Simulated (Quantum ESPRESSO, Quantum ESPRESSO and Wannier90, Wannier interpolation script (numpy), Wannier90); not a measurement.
**Ga2Pt: Hall response under strain**

How sensitive is the Hall response of Ga2Pt to the lattice?

Calculated with Quantum ESPRESSO and Wannier90; PBE, plane waves, spinors with spin–orbit coupling; Wannier interpolation.

This is a report of a sequence of runs, with most program output left out.

The database entry behind the starting cell differs from later determinations by our own check (0.1 to 0.3 % short, probably kX units), so it need not match the best structure at ambient conditions.

## (1) The structure

It takes space group Fm-3m (No. 225, cubic). Conventional cell: a = 5.911 Å, b = 5.911 Å, c = 5.911 Å, α = 90.00°, β = 90.00°, γ = 90.00°. Nearest to Ga lie 4 Pt at 2.56 Å. Nearest to Pt lie 8 Ga at 2.56 Å. Farther neighbours are not listed.

The cell is taken from the Crystallography Open Database. 

## (2) Self-consistent run, Quantum ESPRESSO

A spin Hall current needs spin–orbit coupling here, so the states are spinors from the start. The run fixes the density and the energy scale for the windows of the Wannier step.

scf.in reads:

```
&control
  calculation = 'scf', prefix = 'w', outdir = './tmp', pseudo_dir = './pseudo'
/
&system
  ibrav = 0, nat = 3, ntyp = 2
  ecutwfc = 71
  occupations = 'smearing', smearing = 'fd', degauss = 0.003675
  nbnd = 65
  noncolin = .true., lspinorb = .true.
/
&electrons
  conv_thr = 1e-09, mixing_beta = 0.4, mixing_mode = 'plain', electron_maxstep = 100
/
CELL_PARAMETERS angstrom
 0.00000000 2.95550000 2.95550000
 2.95550000 0.00000000 2.95550000
 2.95550000 2.95550000 0.00000000
ATOMIC_SPECIES
 Ga 1.0 Ga.upf
 Pt 1.0 Pt.upf
ATOMIC_POSITIONS crystal
 Ga 0.25000000 0.25000000 0.25000000
 Ga 0.75000000 0.75000000 0.75000000
 Pt 0.00000000 0.00000000 0.00000000
K_POINTS automatic
 6 6 6 0 0 0
```

Launch:

```bash
$ OMP_NUM_THREADS=1 mpirun -n 8 pw.x -nk 8 -in scf.in > scf.out
```

It took 30 s on 8 MPI ranks of Arm Neoverse V1, shared host.

Read from the output:

```yaml
fermi_energy: 14.73 eV
```

The run, held to time reversal, converged; its Fermi energy lies at 14.73 eV on this program's zero.

## (3) States on the Wannier mesh

This interface needs every point of a uniform mesh, without symmetry, and many empty states for the outer window.

nscf.in reads:

```
&control
  calculation = 'nscf', prefix = 'w', outdir = './tmp', pseudo_dir = './pseudo', verbosity = 'low'
/
&system
  ibrav = 0, nat = 3, ntyp = 2
  ecutwfc = 71
  occupations = 'smearing', smearing = 'fd', degauss = 0.003675
  nbnd = 98
  noncolin = .true., lspinorb = .true.
  nosym = .true., noinv = .true.
/
&electrons
  conv_thr = 1e-09, mixing_beta = 0.4, mixing_mode = 'plain', electron_maxstep = 100, diago_full_acc = .true.
/
CELL_PARAMETERS angstrom
 0.00000000 2.95550000 2.95550000
 2.95550000 0.00000000 2.95550000
 2.95550000 2.95550000 0.00000000
ATOMIC_SPECIES
 Ga 1.0 Ga.upf
 Pt 1.0 Pt.upf
ATOMIC_POSITIONS crystal
 Ga 0.25000000 0.25000000 0.25000000
 Ga 0.75000000 0.75000000 0.75000000
 Pt 0.00000000 0.00000000 0.00000000
K_POINTS crystal
64
 0.0000000000 0.0000000000 0.0000000000 0.01562500
 0.0000000000 0.0000000000 0.2500000000 0.01562500
 0.0000000000 0.0000000000 0.5000000000 0.01562500
 ... (the rest of the uniform mesh)
```

Launch:

```bash
$ OMP_NUM_THREADS=1 mpirun -n 8 pw.x -nk 8 -in nscf.in > nscf.out
```

The job ended after 2.3 min (8 MPI ranks; 18 min of CPU time).

## (4) Overlaps, projections and spin matrices

Overlaps between neighbouring points give spreads and the position operator; the spin matrices serve the spin current.

pw2wan.in reads:

```
&inputpp
  outdir = './tmp', prefix = 'w', seedname = 'w'
  write_mmn = .true., write_amn = .true., write_spn = .true., spn_formatted = .true.
/
```

Launch:

```bash
$ OMP_NUM_THREADS=1 mpirun -n 8 pw2wannier90.x -in pw2wan.in > pw2wannier90.out
```

It took 24 s on 8 MPI ranks.

## (5) Wannier90

The subspace is chosen for smoothness across the zone with the frozen states kept; with no localisation steps the functions are the projections of the trial orbitals on that subspace.

w.win reads:

```
num_wann = 34
num_bands = 70
exclude_bands = 1-28
dis_win_max = 44.55
dis_froz_max = 17.73
dis_num_iter = 100
dis_conv_tol = 1e-7
dis_mix_ratio = 0.8
num_iter = 0
conv_tol = 1e-6
conv_window = 4
num_print_cycles = 50
guiding_centres = true
spinors = true
spn_formatted = true
write_u_matrices = true
begin projections
f=0.250000,0.250000,0.250000:s;p
f=0.750000,0.750000,0.750000:s;p
f=0.000000,0.000000,0.000000:s;p;d
end projections
begin unit_cell_cart
ang
 0.00000000 2.95550000 2.95550000
 2.95550000 0.00000000 2.95550000
 2.95550000 2.95550000 0.00000000
end unit_cell_cart
begin atoms_frac
Ga 0.25000000 0.25000000 0.25000000
Ga 0.75000000 0.75000000 0.75000000
Pt 0.00000000 0.00000000 0.00000000
end atoms_frac
mp_grid = 4 4 4
begin kpoints
 0.0000000000 0.0000000000 0.0000000000
 0.0000000000 0.0000000000 0.2500000000
 0.0000000000 0.0000000000 0.5000000000
 ... (the rest of the uniform mesh)
end kpoints
```

Launch:

```bash
$ OMP_NUM_THREADS=1 mpirun -n 8 wannier90.x w > wannier90.out
```

Wannier90's subspace iteration was stopped at its cap, which is common practice; the check of the interpolation is the first test of the model.

This step gave:

```yaml
gauge_invariant_spread: 33.50 Å²
diagonal_spread: 0.01770 Å²
off_diagonal_spread: 25.44 Å²
total_spread: 58.96 Å²
```

Interpolated by postw90 (geninterp) along a path through the zone, the model misses the run's bands near the Fermi energy by 14 meV r.m.s. (50 meV at most).

## (6) Berry-phase sums

Now the model is summed over the zone. Several meshes show the convergence; the finer ones use the symmetry of the state to skip equivalent points.

A script takes Wannier90's subspace and gauge as they are, with no iterations of its own, and reads the exact spin matrices. Pairs of states closer than 0.02 eV are damped in the spin and orbital sums (the key broadening serves the optics alone). Meshes are rounded to multiples of the Wannier mesh, and the results are averaged over the point group, which imposes its zeros and equalities. The key l_leaves_out drops the listed p shells from the orbital operator. 

berry.in reads:

```
seed = w
model = wannier90
reduce_mesh = true
fermi_energy = 14.72805
temperature = 300
threads = 8
electrons = 16
meshes = 28 28 28  60 60 60  92 92 92
outer_window = 3.42 44.55
frozen_window = 3.42 17.73
l_leaves_out = 6  # p shells of the metals
broadening = 0.05
```

Launch:

```bash
$ python berry.py berry.in
```

Elapsed: 24 s, on 8 threads; peak memory 0.39 GiB; 2.9 min of CPU time.

The model follows the run's bands within 1.5 eV of the Fermi energy to 14 meV r.m.s. and 50 meV at worst, inside the 50 and 400 meV that were set as limits.

On the meshes from coarse to fine the spin Hall component z:xy at 300 K reads 580, 574 and 575 (hbar/e) S/cm. The last step changes it by under 1 %, so at the Fermi energy the sum has settled for this model.

T = 300 K, mesh [92, 92, 92]. Spin Hall conductivity, z:xy = x:yz = y:zx against shift of the Fermi energy, zero at the neutral filling:

```
shift of the Fermi energy (eV)  spin Hall conductivity, z:xy = x:yz = y:zx ((hbar/e) S/cm)
                         -1.50                                                         570
                         -1.40                                                         555
                         -1.35                                                         549
                         -1.25                                                         538
                         -1.20                                                         534
                         -1.10                                                         525
                         -1.00                                                         518
                         -0.95                                                         515
                         -0.85                                                         510
                         -0.75                                                         506
                         -0.70                                                         505
                         -0.60                                                         505
                         -0.55                                                         507
                         -0.45                                                         512
                         -0.35                                                         520
                         -0.30                                                         525
                         -0.20                                                         538
                         -0.10                                                         555
                         -0.05                                                         564
                          0.00                                                         575
                          0.05                                                         586
                          0.10                                                         598
                          0.20                                                         627
                          0.30                                                         658
                          0.35                                                         675
                          0.45                                                         709
                          0.55                                                         738
                          0.60                                                         745
                          0.70                                                         738
                          0.75                                                         728
                          0.85                                                         689
                          0.95                                                         624
                          1.00                                                         577
                          1.10                                                         460
                          1.20                                                         379
                          1.25                                                         353
                          1.35                                                         313
                          1.40                                                         296
                          1.50                                                         261
```

## (7) Self-consistent run, Quantum ESPRESSO

The cell is changed (volume strain -0.060, counted from the unstrained cell), and the chain is run anew.

The cell differs from the one that the last finished run ended in (a 4.180 → 4.094 Å, b 4.180 → 4.094 Å, c 4.180 → 4.094 Å).

scf.in: that of step 2 with these lines changed.

```diff
@@ -14,5 +14,5 @@
 CELL_PARAMETERS angstrom
- 0.00000000 2.95550000 2.95550000
- 2.95550000 0.00000000 2.95550000
- 2.95550000 2.95550000 0.00000000
+ 0.00000000 2.89516674 2.89516674
+ 2.89516674 0.00000000 2.89516674
+ 2.89516674 2.89516674 0.00000000
 ATOMIC_SPECIES
```

Launch:

```bash
$ OMP_NUM_THREADS=1 mpirun -n 8 pw.x -nk 8 -in scf.in > scf.out
```

The job ended after 30 s (8 MPI ranks; 3.9 min of CPU time).

Read from the output:

```
Fermi energy : 15.96 eV
```

The run, held to time reversal, converged; its Fermi energy lies at 15.96 eV on this program's zero.

## (8) Wannier90

Wannier90 is run for this member, with no localisation steps.

w.win: that of step 5 with these lines changed.

```diff
@@ -3,4 +3,4 @@
 exclude_bands = 1-28
-dis_win_max = 44.55
-dis_froz_max = 17.73
+dis_win_max = 46.93
+dis_froz_max = 18.96
 dis_num_iter = 100
@@ -23,5 +23,5 @@
 ang
- 0.00000000 2.95550000 2.95550000
- 2.95550000 0.00000000 2.95550000
- 2.95550000 2.95550000 0.00000000
+ 0.00000000 2.89516674 2.89516674
+ 2.89516674 0.00000000 2.89516674
+ 2.89516674 2.89516674 0.00000000
 end unit_cell_cart
```

Launch:

```bash
$ OMP_NUM_THREADS=1 mpirun -n 8 wannier90.x w > wannier90.out
```

Wannier90's subspace iteration was stopped at its cap, which is common practice; the check of the interpolation is the first test of the model.

This step gave:

```
gauge-invariant spread : 32.48 Å²
diagonal spread        : 0.007365 Å²
off-diagonal spread    : 23.91 Å²
total spread           : 56.40 Å²
```

Interpolated by postw90 (geninterp) along a path through the zone, the model misses the run's bands near the Fermi energy by 14 meV r.m.s. (49 meV at most).

## (9) Sums over the zone

The same sums are made on Wannier90's model.

berry.in reads:

```
seed = w
model = wannier90
reduce_mesh = true
fermi_energy = 15.96005
temperature = 300
threads = 8
electrons = 16
meshes = 28 28 28  64 64 64  92 92 92
outer_window = 4.13 46.93
frozen_window = 4.13 18.96
l_leaves_out = 6  # p shells of the metals
broadening = 0.05
```

Launch:

```bash
$ python berry.py berry.in
```

Elapsed: 52 s, on 8 threads; peak memory 0.39 GiB.

Counting electrons on the dense mesh moves the Fermi energy by +39 meV from the typed one; the mesh and smearing of the self-consistent run and the miss of the model all enter. All sums of the script use the moved value.

The model follows the run's bands within 1.5 eV of the Fermi energy to 14 meV r.m.s. and 49 meV at worst, inside the 50 and 400 meV that were set as limits.

On the meshes from coarse to fine the spin Hall component z:xy at 300 K reads 579, 572 and 572 (hbar/e) S/cm. The last step changes it by under 1 %, so at the Fermi energy the sum has settled for this model.

## (10) The other members

The remaining members follow the same steps, on meshes that follow the cell. Their meshes and the values on the three meshes of the zone sum are listed; a run whose values don't stand shows the reason.

```csv
run,SCF mesh,Wannier mesh,finest sum,spin Hall value on the three meshes
volume strain -0.020,6×6×6,4×4×4,92×92×92,"570, 563, 562"
volume strain +0.040,6×6×6,4×4×4,92×92×92,"592, 589, 591"
volume strain +0.080,6×6×6,4×4×4,88×88×88,"606, 608, 609"
```

## (11) The runs together

```csv
run,spin Hall conductivity ((hbar/e) S/cm),"miss along the path near the Fermi energy, r.m.s. (eV)"
unstrained,575,0.0136
volume strain -0.060,572,0.0139
volume strain -0.020,562,0.0161
volume strain +0.040,591,0.0116
volume strain +0.080,609,0.0116
```

The runs together, line z:xy. Spin Hall conductivity, z:xy against shift of the Fermi energy, zero at the neutral filling; values in (hbar/e) S/cm:

```csv
shift of the Fermi energy (eV),unstrained,volume strain -0.060,volume strain -0.020,volume strain +0.040,volume strain +0.080
-1.4,555,554,560,547,543
-1.2,534,542,539,523,514
-1.0,518,535,523,506,495
-0.8,508,530,511,496,484
-0.6,505,532,508,494,483
-0.4,516,541,515,508,500
-0.2,538,555,533,538,542
0.0,575,572,562,591,609
0.2,627,594,603,661,686
0.4,692,618,655,728,701
0.6,745,646,714,721,650
0.8,711,667,714,637,526
1.0,577,618,618,478,506
1.2,379,487,411,408,451
1.4,296,271,290,327,366
```

The three components z:xy, x:yz and y:zx, in (ħ/e) S/cm:

```csv
run,z:xy,x:yz,y:zx
unstrained,575,575,575
volume strain -0.060,572,572,572
volume strain -0.020,562,562,562
volume strain +0.040,591,591,591
volume strain +0.080,609,609,609
```

## (12) A law for the trend

If no state crosses the Fermi energy abruptly, the value should move smoothly with the strain ε, and a parabola σ = c0 + c1 ε + c2 ε² should hold the slope and its change. Runs flagged as in doubt, or whose last mesh step exceeds 10 %, are not used. The run “volume strain +0.040” is left out of the fit.

```
     ε  computed ((hbar/e) S/cm)  fit  residual
-0.060                       572  571         1
-0.020                       562  568        -6
 0.000                       575  570         5
 0.080                       609  609         0
```

Least squares gives c0 = 570.3, c1 = 206.1 and c2 = 3530 (hbar/e) S/cm, with an r.m.s. residual of 3.7. At ε = 0.040 the fit gives (570.3) + (206.1) × (0.040) + (3530) × (0.040)² = 584, and the run left out has 591.

## (13) Summary of results

- spin Hall conductivity z:xy, unstrained: 575 (hbar/e) S/cm
- spin Hall conductivity z:xy, volume strain -0.060: 572 (hbar/e) S/cm
- spin Hall conductivity z:xy, volume strain -0.020: 562 (hbar/e) S/cm
- spin Hall conductivity z:xy, volume strain +0.040: 591 (hbar/e) S/cm
- spin Hall conductivity z:xy, volume strain +0.080: 609 (hbar/e) S/cm

The three components, equal by symmetry, span 562 to 609 (ħ/e) S/cm over the 5 runs whose values stand. Atoms moved with the cell and were not relaxed. The residuals aren't small against the spread, which can be noise of the meshes and models or real steps; the runs don't tell which. The fit misses the run left out by 7 (hbar/e) S/cm, against a spread of 47 over the series. All runs share the errors of the recipe, which such a test can't show. Only the intrinsic part is computed; wherever there are carriers, scattering adds side-jump and skew parts of either sign.

[Logs and program files are shortened in this print: banners, set-up blocks, solver, clock and traceback lines can be left out without a mark of their own.]

[Logs are printed without paths, hosts, clocks, repeated set-up lines and the standing remarks that a program may print on its own settings, such as how far it seeks lower states.]

[Hosts, paths, dates, database ids (printed as entryN), source tags and the programs' standing remarks are cut or masked in the printed files.]

[Where a cell is said to come from a database of computed structures, the database is the Materials Project.]

[Lattice constants of own cells that a recipe calls measured were typed without a cited source.]

[This study's Quantum ESPRESSO runs used version 7.5.]
